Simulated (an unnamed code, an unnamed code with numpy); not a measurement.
# N: pressure against V/V0, fitted and tested on a withheld row

System: N, 4 N in the cell, space group P6_3/mmc. Cell as run: a = 3.509, b = 3.509, c = 6.860 Å, angles 90.0, 90.0, 120.0°, 4 atoms. From the study “N: band edges against volume”.

Method: DFT LDA, scalar-relativistic, plane waves, PAW (unnamed code). Settings shared by all rows: cutoff 420 eV, 9×9×4 k-mesh. Semilocal functionals usually give gaps that are too small, and light masses that are too light along with them.

The table, with one value held back:

```
V/V0  pressure (GPa)
0.85            1.31
 0.9            0.69
0.94            0.35
0.97            0.14
1.03               ?
1.06           -0.19
```

Q: What pressure should the row at V/V0 = 1.03 hold? Fit a suitable law to the other rows.

**Law.** The bulk modulus is B = −dP/d ln V, and it changes with volume, so the pressure is fitted as a parabola in u = ln(V/0.97). In symbols, P = c0 + c1 u + c2 u², with pressure in GPa.

**Fit.** Least squares on 5 rows gives c0 = 0.1387, c1 = -5.7606 and c2 = 23.329.

```
V/V0          u  computed     fit  computed − fit
0.85   -0.13206      1.31   1.306           0.004
 0.9  -0.074901      0.69   0.701          -0.011
0.94  -0.031416      0.35   0.343           0.007
0.97          0      0.14   0.139           0.001
1.06   0.088728     -0.19  -0.189          -0.001
```

At V = 0.97, where u = 0, the slope gives B = −dP/d ln V = 5.76 GPa. The fit crosses zero pressure at u = 0.027, V = 0.9966.

**Prediction.** At V/V0 = 1.03, u = 0.060018, so the law predicts -0.123 GPa. The computed value is -0.11 GPa, 0.013 above the prediction. The row lies between fitted rows, so this is an interpolation. The miss is 2.1 times the rms residual of the fit, 0.006.

Wall times in the study that this comes from, which may hold more runs than are used here (unnamed code, LDA, N, 4 atoms, cutoff 420 eV), all on 4 threads of Arm Neoverse V2, shared host:

| run | k-mesh | dense mesh | runs | wall time |
| --- | --- | --- | --- | --- |
| SCF | 6×6×4 | – | 1 | 0.43 s |
| cell relaxation | 6×6×4 | – | 1 | 2.4 s |
| cell relaxation | 9×9×4 | – | 9 | 0.98 to 16 s each |
| SCF, dense-mesh levels and bands, from a saved state | 9×9×4 | 18×18×6 | 6 | 1.6 to 2.1 s each |
| SCF and states at listed k-points, from a saved state | 9×9×4 | – | 17 | 0.58 to 2.3 s each |

[Launcher and loader lines and one remark on files are left out of these logs.]

[Logs are printed without paths, hosts, clocks, repeated set-up lines and the standing remarks that a program may print on its own settings, such as how far it seeks lower states.]

[Hosts, paths, dates, database ids (printed as entryN), source tags and the programs' standing remarks are cut or masked in the printed files.]
